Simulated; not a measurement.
# The hydrogen interstitial H_i (bond centre, by O) in HfO2 (P2_1/c) at charge +1, part 2 of 2

Wanted: the geometry of H_i (bond centre, by O) at charge +1 in HfO2 (P2_1/c), and the states that it brings. We take a cell of 24 host atoms with 1 H put in.

Plane-wave PAW DFT, PBEsol; relaxation and single points of a defect supercell at fixed charge in a uniform background.

So far. Step 2 (Geometry, PBEsol): Among the atoms that came to bonding distance: O20–H25 0.99 Å (from 3.27).

## 3. Single point

Level of this step: plane-wave PAW DFT, PBEsol; single point of a charged defect supercell on the structure relaxed with PBEsol; PAW set soft_1.

The relaxed structure is kept and the sampling changed to a 2×2×2 shifted mesh. This run also reports how far each state near the gap is spread.

The sampling is now a 2×2×2 shifted mesh.

Contents of qp1.point/input.yaml:

```yaml
crystal:
  checkpoint: "../qp1.relax.run"
  host: checkpoint
total_charge: 1
basis:
  ecutwfc: 420
  xc_grid: 2
hamiltonian:
  xc: pbesol
  pseudopotentials: { kind: paw, paw: { folder: soft_1 }, xc_functional: pbe }
kpoints:
  mp_grid: { grid: [2, 2, 2], shift: [0.5, 0.5, 0.5] }
scf:
  occupations: { method: fermi_dirac, width: 0.01 }
  max_iter: 100
output:
  forces: true
  eigenvalues: true
  charged_corrections:
    epsilon: [[5.04, 0.0, 0.14], [0.0, 5.07, 0.0], [0.14, 0.0, 4.75]]
    static_epsilon: [[20.65, 0.0, 1.35], [0.0, 18.84, 0.0], [1.35, 0.0, 15.26]]
    defect_position: [0.959264, 0.197493, 0.44044]
  eigenstates: { localisation: true }
  populations: true
  band_densities: [{ bands: [v1, v1] }, { bands: [c1, c1] }]
  write_density: true
  write_potential: true
  volumetric_format: npy
  elf: true
checkpoint:
  read: "../qp1.relax.run"
  write: "../qp1.point.run"
  compress: false
  write_wavefunctions: false
  write_every: 100000
```

Started as:

```sh
$ dft run input.yaml --threads 4 --pin off --max-ram 15073MiB --backend cpu --events-out ev --progress --plain --runs-dir out
```

Numbers of over 12 decimals in the logs are rounded to 6 here.

Log:

```text
[...]
crystal.checkpoint: the structure is that of <dir>, a `relax` run, at its step 28: its result, under pbesol at a charge of 1 e; 25 atoms read, 0 with a starting moment; crystal.structure_sha256 for this input is
[...]
Crystal: 25 atoms, lattice volume = 274.249 Å³
Basis set: ecut = 420 eV, 5373 PW (Γ), exchange–correlation on 100×90×100 points (8 copies of the dense FFT grid, shifted against one another)
Bands: 183, of which v1, the nominal top of the filled ones, is band 152 counted from 1 (151 counted from 0)
Symmetry: 1 space group operations
[...]
k-points: 4 of 8 (time reversal used)
[...]
SCF iter   8: F=-133838.971481 eV  HF=-133838.971481 eV  |F-HF|=4.51e-9  |Δ(HF+E_count)|=   1.51e-8  Δρ=3.26e-6  dr2=2.21e-8  ethr=3.29e-11  ⟨swp⟩=10.0  Hψ=6034  notcnv=0
SCF 1 converged in 8 iterations: F = -133838.971481 eV  dr2 = 2.21e-8
[...]
SCF converged after 8 iterations
Free energy (F): -133838.971481 eV
[...]
Internal energy: -133838.971481 eV  (E = F + TS)
E sigma→0 (E₀):  -133838.971481 eV
Fermi energy:    15.057423 eV
[...]
--- Forces (eV/Å), atoms counted from 1 ---
  atom   1  Hf    -0.06434691    -0.02955090    -0.05301059
  atom   2  Hf     0.01469196    -0.03125733    -0.03816268
  [... 2 atoms left out ...]
  atom   5  Hf     0.03061520     0.05398331     0.04881860
  [... 2 atoms left out ...]
  atom   8  Hf     0.00836320    -0.11728865    -0.14495524
  atom   9  O     -0.08018086    -0.04938104     0.10410274
  [... 1 atom left out ...]
  atom  11  O      0.01646049    -0.01687190    -0.14378787
  [... 2 atoms left out ...]
  atom  14  O      0.06618380     0.03136468    -0.02398141
  atom  15  O      0.00126800     0.00861559     0.11472007
  [... 2 atoms left out ...]
  atom  18  O      0.00158264    -0.02983381     0.23888693
  atom  19  O      0.05977494    -0.22059138    -0.14525603
  [... 5 atoms left out ...]
  atom  25  H     -0.01997708     0.02142468     0.05280496
  max |Σ_I F_I| component: 6.06e-5 eV/Å
[...]
F Makov-Payne    = n/a  (the rows are of the electrons' constant alone; dft place-levels tells what screens the charge)
[...]
--- Band table (eV) ---
[...]
[... further k-points left out ...]
--- Löwdin populations: 25 sites ---
  site symbol       q [e]
     0     Hf     24.5740
     1     Hf     24.5801
  [... 2 atoms left out ...]
     4     Hf     24.6030
  [... 2 atoms left out ...]
     7     Hf     24.5861
     8      O      6.6264
  [... 1 atom left out ...]
    10      O      6.6469
  [... 2 atoms left out ...]
    13      O      6.6517
    14      O      6.6228
  [... 2 atoms left out ...]
    17      O      6.6289
    18      O      6.6007
  [... 5 atoms left out ...]
    24      H      0.6220
  spilling = 0.002657 (of n_electrons = 304.000000)
--- Band densities, each state counted as filled ---
  window                                       electrons  max residual (eV)  cut levels
  bands: [v1, v1]                               2.000000             1.9e-9           0
  bands: [c1, c1]                               2.000000             3.0e-5           0
```

Wall time 11 s (4 threads of Arm Neoverse V2, shared host); peak memory 1.3 GiB; 42 s of CPU time.

In the SCF lines HF is the Harris–Foulkes energy and dr2 the Hartree energy of the density residual, in eV; the loop may stop once dr2 is under the threshold and the program's other checks hold. Hψ counts applications of the Hamiltonian.

Under PBEsol at a 2×2×2 shifted mesh the largest force component on this structure is 0.24 eV/Å, so it isn't at rest in these settings.

From eigenstates.tsv, first k-point; energies on the run's zero. The participation number counts the atoms that a state is spread over, of 25; bands count from 0.

```csv
spin,band,energy (eV),occupation,participation,largest share on,share
both,146,12.229,2.00,14.4,O19,0.15
both,147,12.345,2.00,14.7,O18,0.11
both,148,12.398,2.00,11.8,O17,0.18
both,149,12.459,2.00,11.5,O23,0.18
both,150,12.562,2.00,9.7,O24,0.20
both,151,12.860,2.00,9.0,O23,0.19
both,152,17.563,0.00,15.3,Hf5,0.14
both,153,17.654,0.00,17.6,Hf6,0.10
both,154,17.747,0.00,13.7,Hf7,0.17
both,155,17.913,0.00,17.1,Hf5,0.11
both,156,18.155,0.00,14.6,Hf4,0.15
```

Under PBEsol at the first k-point of a 2×2×2 shifted mesh, the highest filled state is spread over 9 of 25 atoms, and the lowest empty one, 4.70 eV above it, is spread over 15 of 25 atoms.

Löwdin populations of the atoms near the centre, and their excess over far atoms of the same element, which can also hold differences between inequivalent host sites (the log counts sites from 0):

```csv
atom,distance from the centre (Å),electrons,excess
O14,1.06,6.652,0.038
Hf5,1.09,24.603,0.019
H25,2.11,0.622,-
O11,2.15,6.647,0.034
O18,2.21,6.629,0.016
O9,2.23,6.626,0.013
Hf8,2.65,24.586,0.002
O19,2.80,6.601,-0.013
```

Smooth density of the highest filled band in the ac plane at fractional y = 0.197, through the centre, with atoms of Hf and O within 0.45 Å of it.

Ten steps, logarithmic in the rise over the least value, from '_' (0.01 × 1e-2 Å⁻³) to '@' (3.63 × 1e-2 Å⁻³), each cell a mean:
```
::::....--====--::--==--::::..__..::------
==----....::----::..::::::--::..__::==++++
##****==..__......::====------::__..==##%%
@@@@%%**--..__....--++**++::::::..__==##@@
@@@@@@##==::....::--**####++::....__::**%%
########==::....::::++##%%**--________==**
++======--..____....--**##**==..______..--
::--............__....==++++==::__........
--==--..__..::::....::::--==--::----::::::
==++==::____::::::::----::--::--++**++--::
--====--..__::------======--..==##@@%%++--
::::--::____--==========----::--##@@@@##==
::......____--++++==--::::::..--++%%%%**==
::..________::==++==::..______..--++****==
::......____..::----::........__..--====--
..........____..::......------..__........
::..............--::....--++++==..__..::--
++::....__......====::..--==++++--....--++
**--......::::::--++==::..--====--..::==++
++==::::----==--::++++--....::::::::::--==
```
Columns run along a (7.4 Å), rows up along c (7.3 Å). Atoms in or near the plane, at fractional coordinates: Hf at (0.45, 0.02), Hf at (0.52, 0.45), Hf at (0.07, 0.49), Hf at (0.00, 0.06), O at (0.87, 0.40).

Smooth density of the lowest empty band in the ac plane at fractional y = 0.197, through the centre, with atoms of Hf and O within 0.45 Å of it.

Ten steps, logarithmic in the rise over the least value, from '0' (0.000 Å⁻³) to '9' (0.055 Å⁻³), each cell a mean:
```
679864324787643224578
547764322577654223467
424554211345553211245
432332110123332100013
332111222110000001222
421002333322100013455
631223455444432123577
855655567756654223579
878875578877875421367
689875457876876541245
578764235767865665455
479975224557986678654
269986423455787557643
256776312332465413541
455555322221133224443
776434453232111246764
887423576455411247885
897303578677632345897
775212467678742233467
778644334777642124578
```
Columns run along a (7.4 Å), rows up along c (7.3 Å). Atoms in or near the plane, at fractional coordinates: Hf at (0.45, 0.02), Hf at (0.52, 0.45), Hf at (0.07, 0.49), Hf at (0.00, 0.06), O at (0.87, 0.40).

ELF in the ac plane at fractional y = 0.197, through the centre, with atoms of Hf and O within 0.45 Å of it. It is the smooth field of the valence electrons, not physical close to the nuclei.

Ten even steps from '_' (0.02) to '@' (0.85), each cell a mean:
```
##%%**....==--..--##%%%%++..__________..==
----::____::::..__::--==::..________..----
##**--..__________......____....____::**%%
@@@@%%++..______..====--..__________::**@@
@@@@@@##--______::++**++--__________..++%%
%%@@@@##--______..--++**==..__________..==
::--++==::__________..----::____________..
**++--..__________::--::..____________..==
@@@@%%==________::**%%##==..__::----..::##
@@@@@@%%::__..__::##@@@@%%==..==##%%++::**
%%@@@@@@==..::::..++@@@@@@##::++@@@@@@++--
--##%%%%--::++**==::**@@@@##--==@@%%%%%%==
::::====..::##%%##==::++**++..--%%%%%%@@##
--________::**%%%%**::......__..++%%@@@@%%
..__........--++##++::..::----....--++++==
..__..::::..__..::::....==####++::__..::::
**::........__..--==::..--##%%##==__--**##
@@##::__....__--##@@##--..**%%%%++..==%%@@
@@@@++....::..--%%@@@@##::::++**==..--%%@@
@@@@##::::--::::##@@@@@@++....::::__..++@@
```
Columns run along a (7.4 Å), rows up along c (7.3 Å). Atoms in or near the plane, at fractional coordinates: Hf at (0.45, 0.02), Hf at (0.52, 0.45), Hf at (0.07, 0.49), Hf at (0.00, 0.06), O at (0.87, 0.40).

## 4. A series in k-mesh

Contents of qp1.s0/input.yaml:

```yaml
crystal:
  checkpoint: "../qp1.relax.run"
  host: checkpoint
total_charge: 1
basis:
  ecutwfc: 420
  xc_grid: 2
hamiltonian:
  xc: pbesol
  pseudopotentials: { kind: paw, paw: { folder: soft_1 }, xc_functional: pbe }
kpoints:
  mp_grid: { grid: [1, 1, 1] }
scf:
  occupations: { method: fermi_dirac, width: 0.01 }
  max_iter: 100
output:
  forces: true
  eigenvalues: true
  charged_corrections:
    epsilon: [[5.04, 0.0, 0.14], [0.0, 5.07, 0.0], [0.14, 0.0, 4.75]]
    static_epsilon: [[20.65, 0.0, 1.35], [0.0, 18.84, 0.0], [1.35, 0.0, 15.26]]
    defect_position: [0.959264, 0.197493, 0.44044]
checkpoint:
  read: "../qp1.relax.run"
  write: "../qp1.s0.run"
  compress: false
  write_wavefunctions: false
  write_every: 100000
```

Single points on the same structure, on Arm Neoverse V2, shared host:

```csv
setting,threads,energy less the last (eV),largest force (eV/Å),SCF cycles,time,peak memory (GiB)
1x1x1 Gamma,4,0.5111,0.253,8,1.9 s,0.53
1x1x1 quarter point,4,-0.1311,0.025,2,1.8 s,0.63
1x1x1 zone corner,4,-0.6147,0.272,8,1.8 s,0.61
2x2x2 Gamma,4,-0.0006,0.240,8,7.9 s,1.4
3x3x3 Gamma,4,0.0000,0.237,8,31 s,1.6
```

From the caveats of place-levels on the PBEsol run of this state at a 2×2×2 shifted mesh, each cut to its opening words:

- charge +1: it parts from the run at its places by a charge that spreads by about 2.5 Å along one vector (1.1 Å or more is wide), by its potential at epsilon [[5.04, 0, [...]
- charge +1: its alignment with the host at atomic sites is doubtful: a part of the defect, H at [0.7385, 0.5298, 0.3144], stands 2.11 Å off the defect's place or the [...]
- charge +1: its alignment with the host at atomic sites is doubtful: the mean over the far sites moves by +0.1868 eV from their farther parts to their nearer, more than [...]
- charge +1: the far atoms show a dipole or second moment of the defect's charge, for which the correction takes or leaves out 0.093 eV: further moments aren't read, and [...]
- charge +1: its displacements don't fall off away from the defect: farther atoms stand 0.03 Å off the host's places

## 5. Outcome

```
charge                                                                 : +1
total moment                                                           : none, the run has no spin polarisation
energy gained in the first finished relaxation of this state as set up : 14.50 eV, from the start as set up
largest displacement from the places given at the start                : 2.11 Å
neighbours of H25                                                      : O 0.99, O 1.92, O 2.17, Hf 2.37, O 2.38, Hf 2.60 Å
highest filled state at the first k-point                              : spread over 9 of 25 atoms
lowest empty state at the first k-point                                : 4.70 eV above it, spread over 15 of 25 atoms
```

At charge +1 the cell relaxes by 14.50 eV from its start (a figure that depends in part on that start) in its first finished relaxation; after the last one (PBEsol) atoms stand up to 2.11 Å from the places given at the start; at the first k-point the highest filled state is spread over 9 of 25 atoms and the lowest empty one lies 4.70 eV above it. place-levels (PBEsol) holds charge +1 at 0 μB, and puts (+1/0) at 4.21 eV (no change of the lowest state) above the valence top, with a gap of 4.07 eV. The energy fell by 14.504 eV from the randomly displaced start; against the sites as typed, H25 ends farthest off, by 2.11 Å, once the mean shift is taken out. H25 ends 2.11 Å from where it was put, so the defect's name tells the start alone. Against a neutral run at the same places, place-levels reads the difference in charge as wide (2.46 Å where it is widest against the cell, wide from 1.09 Å); the carrier so read can be that of either run. Limits: the images are only 6.7 Å apart; PBEsol makes the gap too small and tends to spread out bound carriers; spin–orbit coupling, which can matter with heavy atoms, is left out; force components of up to 0.24 eV/Å remain in a run at the final settings.

[Logs are printed without paths, hosts, clocks, repeated set-up lines and the standing remarks that a program may print on its own settings, such as how far it seeks lower states.]

[Hosts, paths, dates, database ids (printed as entryN), source tags and the programs' standing remarks are cut or masked in the printed files.]

[A defect's name tells the site on which it was built; relaxed atoms can leave that site.]

[For some hosts the program warned that the k-mesh of the response run may be too coarse for force constants and the static dielectric constant; such warnings are not shown here.]
